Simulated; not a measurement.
# Bands by layer and vacuum level of the (100) face of fcc Pb (6-atom slab)

Aim: the bands that angle-resolved photoemission would see on the (100) face of fcc Pb (6-atom slab), and the vacuum level. Spin–orbit coupling is left out of the bands unless a step names it.

Main program and level: unnamed code; DFT, PBEsol, plane-wave PAW, default files, scalar-relativistic.

## Step 1: The structure

The structure is cubic, space group Fm-3m (No. 225). Conventional cell: a = 4.950 Å, b = 4.950 Å, c = 4.950 Å, α = 90.00°, β = 90.00°, γ = 90.00°. Nearest to Pb lie 12 Pb at 3.50 Å.

## Step 2: The crystal that the slab is cut from

The crystal itself, as given and without relaxation, is the reference for what the surface changes.

Input file input.yaml:

```yaml
crystal:
  lattice:
    - [0.0, 2.47502, 2.47502]
    - [2.47502, 0.0, 2.47502]
    - [2.47502, 2.47502, 0.0]
  atoms:
    - { symbol: Pb, position: [0.0, 0.0, 0.0] }
kpoints:
  mp_grid: { grid: [14, 14, 14] }
scf:
  occupations: { method: fermi_dirac, width: 0.05 }
  n_extra_bands: 12
hamiltonian:
  xc: pbesol
  pseudopotentials: { kind: paw }
output:
  forces: true
  stress: true
  efg: { contact_densities: true }
  dos:
    projected: true
    de: 0.05
    e_range: [-30, 12]
    nscf_kmesh: { grid: [20, 20, 20] }
```

Run with:

```
$ dft run input.yaml --threads 2 --pin off --max-ram 6144MiB --backend cpu --events-out ev --progress --plain --runs-dir out
```

Numbers of over 12 decimals in the logs are rounded to 6 here.

The program printed:

```text
scf.n_extra_bands = 12 over 7 filled bands (N_el = 14.0): the run solves 19 bands
Pb: output.efg is read without spin–orbit coupling, which moves field gradients at and beside such atoms by some per cent and up to a factor of two; PAW files take it under magnetization.noncollinear and magnetization.spin_orbit
Engine: dft, aarch64-unknown-linux-gnu
Pseudopotentials: kind: paw
Pseudopotential: Pb, paw, valence charge 14, recommended cutoff 420 eV (normal), Pb.paw
Functional definition: PBEsol
  exchange = pbesol_x
  correlation = pbesol_c
Crystal: 1 atoms, lattice volume = 30.323 Å³
Basis set: ecut = 420 eV, 609 PW (Γ), exchange–correlation on 48×48×48 points (8 copies of the dense FFT grid, shifted against one another)
Bands: 19, of which v1, the nominal top of the filled ones, is band 7 counted from 1 (6 counted from 0)
Symmetry: 48 space group operations
Space group: Fm-3m (ITA 225), of the structure as read, at distance tolerance 3.1e-5 Å
k-points: 104 of 2744
Non-local potential: Pb, projectors of the file, l = 0: 2, l = 1: 2, l = 2: 2, l = 3: 2
PAW form: soft (Blöchl's): semilocal exchange-correlation on the pseudo side does not see the compensation charge
PAW frozen core: Pb, regenerated for the run's functional, and the local potential with it (the file was generated under x = pbe(κ = 0.804, μ = 0.219515), c = pbe(β = 0.066725))
PAW one-centre angular grid: Pb, 590 points (default); XC on 64 Gauss nodes
Initial density: superposition of atomic densities (neutral atoms: chi_scale 0, normalization atom), corrected by the library's trained network
Initial wavefunctions: pseudopotential atomic-orbital guess
Functional: x = pbesol(κ = 0.804, μ = 0.123457), c = pbesol(β = 0.046)
SCF iter   1: F=—  HF=-11754.949901 eV  |F-HF|=—  |Δ(HF+E_count)|=         —  Δρ=2.04e-3  dr2=8.72e-4  ethr=1.77e-3  ⟨swp⟩=6.0  Hψ=11642  notcnv=0  defer=186
preconditioner: auto → none  [metal: Δε(μ)=0.140 eV  Ē_g=28.188 eV  σ=0.050 eV  W_gap=0.46  n_scr=8 (ndim 8)  ℏωp=25.2 eV  f_vac=0.000  D(μ)=0.44/eV (n_scr^D=0)  sad-step TF]
SCF iter   2: F=—  HF=-11754.949385 eV  |F-HF|=—  |Δ(HF+E_count)|=   5.16e-4  Δρ=1.21e-3  dr2=3.60e-4  ethr=6.23e-6  ⟨swp⟩=2.4  Hψ=3504  notcnv=0  defer=383
SCF iter   3: F=—  HF=-11754.949290 eV  |F-HF|=—  |Δ(HF+E_count)|=   9.52e-5  Δρ=5.81e-4  dr2=9.49e-5  ethr=2.57e-6  ⟨swp⟩=2.0  Hψ=2177  notcnv=0  defer=383
SCF iter   4: F=—  HF=-11754.949245 eV  |F-HF|=—  |Δ(HF+E_count)|=   4.52e-5  Δρ=1.69e-4  dr2=7.99e-6  ethr=6.78e-7  ⟨swp⟩=2.5  Hψ=2170  notcnv=0  defer=383
iter 5 did not close the SCF: its close was put off for the readings that it lacked (scf_convergence_deferred on its scf_iter line)
SCF iter   5: F=-11754.949240 eV  HF=-11754.949240 eV  |F-HF|=8.84e-8  |Δ(HF+E_count)|=   4.30e-6  Δρ=1.97e-5  dr2=9.49e-8  ethr=5.71e-8  ⟨swp⟩=2.1  Hψ=2052  notcnv=0  defer=383
SCF iter   6: F=-11754.949240 eV  HF=-11754.949240 eV  |F-HF|=9.64e-11  |Δ(HF+E_count)|=   3.25e-8  Δρ=9.62e-7  dr2=3.09e-10  ethr=6.78e-10  ⟨swp⟩=9.0  Hψ=11434  notcnv=0
SCF 1 converged in 6 iterations: F = -11754.949240 eV  dr2 = 3.09e-10
  greatest PAW one-centre occupation: 0.978 electrons in one spin orbital (limit 2), on the Pb atom at site 0 (counted from 0), in its partial waves of l = 2
NSCF: frozen V_eff on 256 k-points
SCF converged after 6 iterations
Free energy (F): -11754.949240 eV
Harris-Foulkes:  -11754.949240 eV  (|F-HF|=9.64e-11)
Internal energy: -11754.945568 eV  (E = F + TS)
E sigma→0 (E₀):  -11754.947404 eV
Entropy (-TS):   -0.003672 eV (-3.672 meV/atom)
Fermi energy:    10.813214 eV
--- Per-component energies (eV) ---
  E_band       = -38.529936
  E_kinetic    = 289.105884
  E_local      = -1016.874311  (includes V_loc(G=0)·N_el)
  E_nonlocal   = 351.624521
  E_hartree    = 402.863554
  E_xc         = -219.119880
  E_vxc        = -132.883281  (∫ρ·V_xc dr)
  E_paw        = -10255.547749  (= ΣΔE_a)
  E_vpaw       = -335.230439  (= ΣTr[D̂ρ^β])
  E_aug_tail   = 0.000049  (compensation charges beyond the density's cutoff)
  E_ewald      = -1307.059754
  E_core_change = 0.062117  (= ΣΔE_core)
  E_smearing   = -0.003672  (= −TS)
  E_closure    = -0.000000  (closes the sum)
  Σ components = -11754.949240   (vs F -11754.949240, Δ=0.00e0)
--- Forces (eV/Å), atoms counted from 1 ---
  atom   1  Pb    -0.00000000    -0.00000000     0.00000000
  max |Σ_I F_I| component: 9.04e-32 eV/Å
--- Stress (GPa, compression-positive) ---
       -0.427937       0.000000       0.000000
       -0.000000      -0.427937       0.000000
        0.000000       0.000000      -0.427937
  P = ⅓ Tr σ = -0.4279 GPa (-4.279 kbar)
--- PAW observables at the nuclei: V_zz in 10²¹ V/m², potentials from the cell's mean, atoms counted from 1 ---
  atom   1  Pb V_zz =    +0.000000   η = 0.0000   by run symmetry: forbidden
            electrostatic potential = -17481.979181 V   contact ρ = 16511741.794232 e/Å³
--- Band table (eV; the first three rows and the last of 104) ---
  k-point 0: bands = [... 3 lower, -6.0755, -6.0755, -0.9741, 18.1997, 18.1997, 18.1997, 20.5274, 22.1029, ... 8 higher]
  k-point 1: bands = [... 3 lower, -6.0760, -6.0760, -0.8757, 17.0023, 18.0756, 18.0756, 20.3009, 22.6330, ... 8 higher]
  k-point 2: bands = [... 3 lower, -6.0734, -6.0734, -0.5803, 14.8310, 17.7602, 17.7602, 20.0207, 23.4283, ... 8 higher]
  k-point 103: bands = [... 3 lower, -6.0227, -5.9056, 4.1764, 8.9207, 9.9333, 11.0965, 20.9998, 21.8437, ... 8 higher]
```

Elapsed: 4.2 s, on 2 threads of Arm Neoverse V2, shared host; peak memory 0.36 GiB.

Numbers from this step:

| Item | Value |
| --- | --- |
| free energy | -11754.9492 eV |
| energy at zero smearing | -11754.9474 eV |
| smearing term TS | 0.003672 eV |
| Fermi energy | 10.81 eV |
| symmetry operations | 48 |
| pressure | -0.4279 GPa |
| zero of energy | Fermi level |
| share of occupied states in no projected shell | 0.0027 of the occupied states in the window |
| DOS at the Fermi level | 0.5053 states/eV/cell |

Maxima picked by a test of local sharpness, so broad peaks and shoulders can be missing; peaks within 0.45 eV of a curve's cut are left out. Valence peaks, by row:

```
photon energy (eV)  binding energy (eV)  height (% of the maximum within 13 eV)  main shell  its share (%)
              21.2                 7.95                                    30.9       Pb 6s          60.13
              21.2                  2.3                                     100       Pb 6p          96.84
              21.2                  0.4                                   64.35       Pb 6p          95.72
                60                 16.9                                    3162       Pb 5d          99.99
                60                  2.3                                   20.97       Pb 6p          49.36
               400                 16.9                                    2758       Pb 5d          99.94
               400                 7.75                                     100       Pb 6s          75.23
               400                 2.25                                   72.63       Pb 6p          70.03
              1487                 16.9                                    3114       Pb 5d          99.96
              1487                 7.85                                    69.8       Pb 6s          62.42
              1487                 2.25                                   54.87       Pb 6p          67.97
              5950                 16.9                                    2407       Pb 5d          99.92
              5950                 7.75                                     100       Pb 6s           76.5
              5950                 2.25                                   81.15       Pb 6p          74.31
```

Recipe: projected DOS times atomic cross section and asymmetry factor (unpolarised light, 60° from the beam), occupied states only, Fermi edge at 300 K, a Lorentzian width of 0.05 eV growing by 0.08 eV per eV of binding energy, and a resolution of 0.2 eV. Curves are cut 10 eV under the photon energy, above any shell that the free atom's threshold puts out of reach, or at the lower edge of the window: 11.2 eV at 21.2 eV, 18.7 eV at 60 eV, 18.7 eV at 400 eV, 18.7 eV at 1486.7 eV and 18.7 eV at 5950 eV. Matrix elements of the solid and inelastic losses aren't modelled, nor non-dipole terms, which matter above 3 keV.

Share of each shell in the spectrum's area (%), by photon energy:

```
shell  21.2 eV  60 eV  400 eV  1486.7 eV  5950 eV
Pb 6s     19.9    0.1     4.6        2.4      5.2
Pb 6p     80.1    0.5     2.4        1.6      3.2
Pb 5d      0.0   99.4    93.0       95.9     91.6
```

Cross sections used, in Mb an electron:

```
shell  21.2 eV  60 eV  400 eV  1486.7 eV  5950 eV
Pb 6s     0.31  0.020  0.0033     4.9e-4   4.6e-5
Pb 6p     0.99  0.053  0.0016     2.8e-4   2.4e-5
Pb 5d        -    2.6   0.014     0.0037   1.5e-4
```

At the Fermi level the DOS is 0.51 states/eV a cell, and on the broadened curves Pb 6p holds 86 % of the total there.

## Step 3: Relaxing the atoms

System of this step: Pb. The cell holds 6 atoms: 6 Pb. Cell: a = 3.500 Å, b = 4.950 Å, c = 25.375 Å, α = 90.0°, β = 90.0°, γ = 135.0°. It derives from Pb. How the cell was made: stoichiometric; both faces alike. Regions: L1, 1 atom (1 Pb); L2, 1 atom (1 Pb); L3, 1 atom (1 Pb); mid, 1 atom (1 Pb); rest, 2 atoms (2 Pb). Vacuum lies along c.

The cut or typed positions aren't at rest, and spectra shift with geometry, so the relaxation comes first. 2 atoms are held to stand for the bulk.

Input file input.yaml:

```yaml
crystal:
  lattice:
    - [3.5002068511, 0.0, 0.0]
    - [-3.5002068511, 3.5002068511, 0.0]
    - [0.0, 0.0, 25.3751]
  atoms:
    - { symbol: Pb, position: [1.0, 1.0, 0.743843374] }
    - { symbol: Pb, position: [1.0, 0.5, 0.646306024] }
    - { symbol: Pb, position: [1.0, 1.0, 0.548768675] }
    - { symbol: Pb, position: [1.0, 0.5, 0.451231325] }
    - { symbol: Pb, position: [1.0, 1.0, 0.353693976] }
    - { symbol: Pb, position: [1.0, 0.5, 0.256156626] }
kpoints:
  mp_grid: { grid: [12, 12, 1] }
scf:
  occupations: { method: fermi_dirac, width: 0.05 }
  n_extra_bands: 8
hamiltonian:
  xc: pbesol
  pseudopotentials: { kind: paw }
output:
  forces: true
  write_potential: true
  volumetric_format: []
relax:
  f_tol: 0.03
  max_steps: 45
  constraints: [{ sites: [2, 3] }]
```

The program printed:

```text
[...]
Crystal: 6 atoms, lattice volume = 310.882 Å³
Basis set: ecut = 420 eV, 6073 PW (Γ), exchange–correlation on 48×72×360 points (8 copies of the dense FFT grid, shifted against one another)
Bands: 50, of which v1, the nominal top of the filled ones, is band 42 counted from 1 (41 counted from 0)
Symmetry: 16 space group operations
[...]
k-points: 28 of 144
[...]
SCF iter   1: F=—  HF=-70528.927568 eV  |F-HF|=—  |Δ(HF+E_count)|=         —  Δρ=1.86e-3  dr2=3.46e-2  ethr=1.77e-3  ⟨swp⟩=7.2  Hψ=5525  notcnv=0
[...]
SCF iter   6: F=-70528.925434 eV  HF=-70528.925435 eV  |F-HF|=2.84e-7  |Δ(HF+E_count)|=   5.90e-7  Δρ=5.88e-6  dr2=3.71e-7  ethr=4.63e-9  ⟨swp⟩=8.9  Hψ=11855  notcnv=0
SCF 1 converged in 6 iterations: F = -70528.925434 eV  dr2 = 3.71e-7
[...]
relax step   1: F+E_penalty+E_count = -70528.92543425 eV  Δ(F+E_penalty+E_count) = +0.000e0 eV  max|allowed force component| = 3.395e-1 eV/Å  Δτ_max = 0.0000 Å  (6 SCF iters, dr2 threshold 2.25e-5 eV, accepted)
[...]
iter 1 solved again at ethr=2.19e-5 eV; its pass at ethr=3.10e-3 eV (dr2=1.84e-2 eV) is discarded
[...]
SCF iter   5: F=-70528.988044 eV  HF=-70528.988045 eV  |F-HF|=9.11e-7  |Δ(HF+E_count)|=   6.07e-8  Δρ=1.60e-5  dr2=1.43e-6  ethr=8.57e-9  ⟨swp⟩=11.9  Hψ=13741  notcnv=0
SCF 2 converged in 5 iterations: F = -70528.988044 eV  dr2 = 1.43e-6
  Residual-converged pass: ⟨swp⟩=1.0  Hψ=1512  notcnv=0  max |occ|·‖R‖ = 7.1e-9 eV (tolerance 1.0e-8 eV)  dr2=1.43e-6  dr2_onsite=8.98e-8  max |Δocc| = 6.2e-11
[...]
relax step   2: F+E_penalty+E_count = -70528.98804434 eV  Δ(F+E_penalty+E_count) = -6.261e-2 eV  max|allowed force component| = 1.751e-1 eV/Å  Δτ_max = 0.0794 Å  (5 SCF iters, dr2 threshold 7.20e-6 eV, accepted)
SCF iter   1: F=—  HF=-70528.979793 eV  |F-HF|=—  |Δ(HF+E_count)|=         —  Δρ=2.10e-3  dr2=2.45e-2  ethr=9.54e-4  ⟨swp⟩=6.3  Hψ=4883  notcnv=0  defer=17
[...]
SCF iter   6: F=-70528.976098 eV  HF=-70528.976098 eV  |F-HF|=1.24e-8  |Δ(HF+E_count)|=   8.59e-7  Δρ=3.24e-6  dr2=3.95e-8  ethr=2.28e-9  ⟨swp⟩=11.0  Hψ=12484  notcnv=0
SCF 3 converged in 6 iterations: F = -70528.976098 eV  dr2 = 3.95e-8
[...]
relax step   3: F+E_penalty+E_count = -70528.97609834 eV  Δ(F+E_penalty+E_count) = +1.195e-2 eV  max|allowed force component| = 2.909e-1 eV/Å  Δτ_max = 0.1924 Å  (6 SCF iters, dr2 threshold 1.92e-6 eV, rejected (line search))
[...]
relax step   4: F+E_penalty+E_count = -70529.00257748 eV  Δ(F+E_penalty+E_count) = -1.453e-2 eV  max|allowed force component| = 5.143e-2 eV/Å  Δτ_max = 0.0543 Å  (6 SCF iters, accepted)
SCF iter   1: F=—  HF=-70529.006177 eV  |F-HF|=—  |Δ(HF+E_count)|=         —  Δρ=9.00e-4  dr2=1.40e-2  ethr=9.99e-5  ⟨swp⟩=5.7  Hψ=3833  notcnv=0  defer=35
[...]
SCF iter   6: F=-70529.005106 eV  HF=-70529.005106 eV  |F-HF|=1.50e-9  |Δ(HF+E_count)|=   4.19e-8  Δρ=1.36e-6  dr2=5.46e-9  ethr=1.19e-10  ⟨swp⟩=10.1  Hψ=11235  notcnv=0
SCF 5 converged in 6 iterations: F = -70529.005106 eV  dr2 = 5.46e-9
relax step   5: F+E_penalty+E_count = -70529.00510638 eV  Δ(F+E_penalty+E_count) = -2.529e-3 eV  max|allowed force component| = 6.108e-3 eV/Å  Δτ_max = 0.0533 Å  (6 SCF iters, accepted)
NSCF: frozen V_eff on 28 k-points
the band table was solved once a step of the walk had ended and its energy, with any forces and stress, was formed, with the checks that follow a solve (6488 applications of the Hamiltonian). They found nothing against the state; the energy, forces and stress were not computed again (output.eigenvalues in the input reference)
WARN: The output density's exchange-correlation potential varies sharply where the density is thin. Do not read a vacuum level from v_tot or v_xc, or from such a field of the output density. On a cell that repeats whose density bears no net charge and no dipole along the vacuum's axis use v_es (v_loc + v_h of the components); under efield.dipole_correction with no amplitude use v_es + v_field, which holds any externa [...]
SCF converged after 6 iterations
Free energy (F): -70529.005106 eV
[...]
Internal energy: -70528.975574 eV  (E = F + TS)
E sigma→0 (E₀):  -70528.990340 eV
Entropy (-TS):   -0.029532 eV (-4.922 meV/atom)
Fermi energy:    4.752489 eV
[...]
--- Forces (eV/Å), atoms counted from 1 ---
  atom   1  Pb     0.00000000     0.00000000    -0.00059642
  atom   2  Pb     0.00000000     0.00000000     0.00610827
  atom   3  Pb     0.00000000     0.00000000    -0.13636312
  atom   4  Pb     0.00000000     0.00000000     0.13636312
  atom   5  Pb     0.00000000     0.00000000    -0.00610827
  atom   6  Pb     0.00000000     0.00000000     0.00059642
  max |Σ_I F_I| component: 1.36e-17 eV/Å
--- Band table (eV; the first three rows and the last of 28) ---
  k-point 0: bands = [... 38 lower, 5.0777, 6.8392, 6.8582, 6.8582, 7.2352, 7.2352, 8.0073, 8.1150, ... 4 higher]
  k-point 1: bands = [... 38 lower, 4.8330, 5.9725, 6.3446, 6.7323, 6.9632, 7.3360, 7.6466, 7.9732, ... 4 higher]
  k-point 2: bands = [... 38 lower, 3.9538, 4.5598, 5.2910, 5.8468, 6.7576, 7.2737, 7.5333, 7.6330, ... 4 higher]
  k-point 27: bands = [... 38 lower, 1.9236, 1.9236, 2.7889, 2.7889, 4.1683, 4.1683, 5.1995, 5.1995, ... 4 higher]
--- Relaxed structure (5 steps of the walk, 4 accepted, 0 SCFs on fresh bases) ---
  F+E_penalty+E_count = -70529.00510638 eV   max|allowed force component| = 6.108e-3 eV/Å
  atoms:
    - { symbol: Pb, position: [1.0, 1.0, 0.737130] }
    - { symbol: Pb, position: [1.0, 0.5, 0.648348] }
    - { symbol: Pb, position: [1.0, 1.0, 0.548768675] }
    - { symbol: Pb, position: [1.0, 0.5, 0.451231325] }
    - { symbol: Pb, position: [1.0, 1.0, 0.351652] }
    - { symbol: Pb, position: [1.0, 0.5, 0.262870] }
```

Elapsed: 47 s, on 2 threads; peak memory 0.75 GiB.

Step by step:

```
step  energy less that of the first step (eV)  largest force component (eV/Å)
   1                                   0.0000                          0.3395
   2                                  -0.0626                          0.1751
   3                                  -0.0507                          0.2909
   4                                  -0.0771                          0.0514
   5                                  -0.0797                          0.0061
```

Relaxation step 3 was tried and not accepted.

Forces are held to the 16 operations that the run works with; a distortion that breaks them can't arise in this run.

The atoms that moved most (Å):

```
atom     dx     dy      dz  length
 Pb1  0.000  0.000  -0.170   0.170
 Pb6  0.000  0.000   0.170   0.170
 Pb5  0.000  0.000  -0.052   0.052
 Pb2  0.000  0.000   0.052   0.052
```

Final coordinates:

```cif
data_structure
_symmetry_space_group_name_H-M 'P 1'
_symmetry_Int_Tables_number 1
_cell_length_a 3.5002
_cell_length_b 4.9500
_cell_length_c 25.3751
_cell_angle_alpha 90.000
_cell_angle_beta 90.000
_cell_angle_gamma 135.000
_cell_volume 310.88
loop_
_atom_site_label
_atom_site_type_symbol
_atom_site_fract_x
_atom_site_fract_y
_atom_site_fract_z
_atom_site_occupancy
Pb1 Pb 0.00000 0.00000 0.73713 1
Pb2 Pb 0.00000 0.50000 0.64835 1
Pb3 Pb 0.00000 0.00000 0.54877 1
Pb4 Pb 0.00000 0.50000 0.45123 1
Pb5 Pb 0.00000 0.00000 0.35165 1
Pb6 Pb 0.00000 0.50000 0.26287 1
```

Numbers from this step:

| Item | Value |
| --- | --- |
| free energy | -70529.0051 eV |
| energy at zero smearing | -70528.9903 eV |
| smearing term TS | 0.02953 eV |
| Fermi energy | 4.752 eV |
| symmetry operations | 16 |
| work function, upper face | 3.836 eV |
| work function, lower face | 3.836 eV |

The relaxation ends 13 meV an atom lower, with a largest force component of 0.0061 eV/Å on the free atoms.

[end of part 1 of 3]

[Logs are printed without paths, hosts, clocks, repeated set-up lines and the standing remarks that a program may print on its own settings, such as how far it seeks lower states.]

[Hosts, paths, dates, database ids (printed as entryN), source tags and the programs' standing remarks are cut or masked in the printed files.]

[Maps of the electrostatic potential energy from the program leave out the sawtooth potential of an applied field or a dipole correction, so their vacuum need not be flat; work functions include it.]
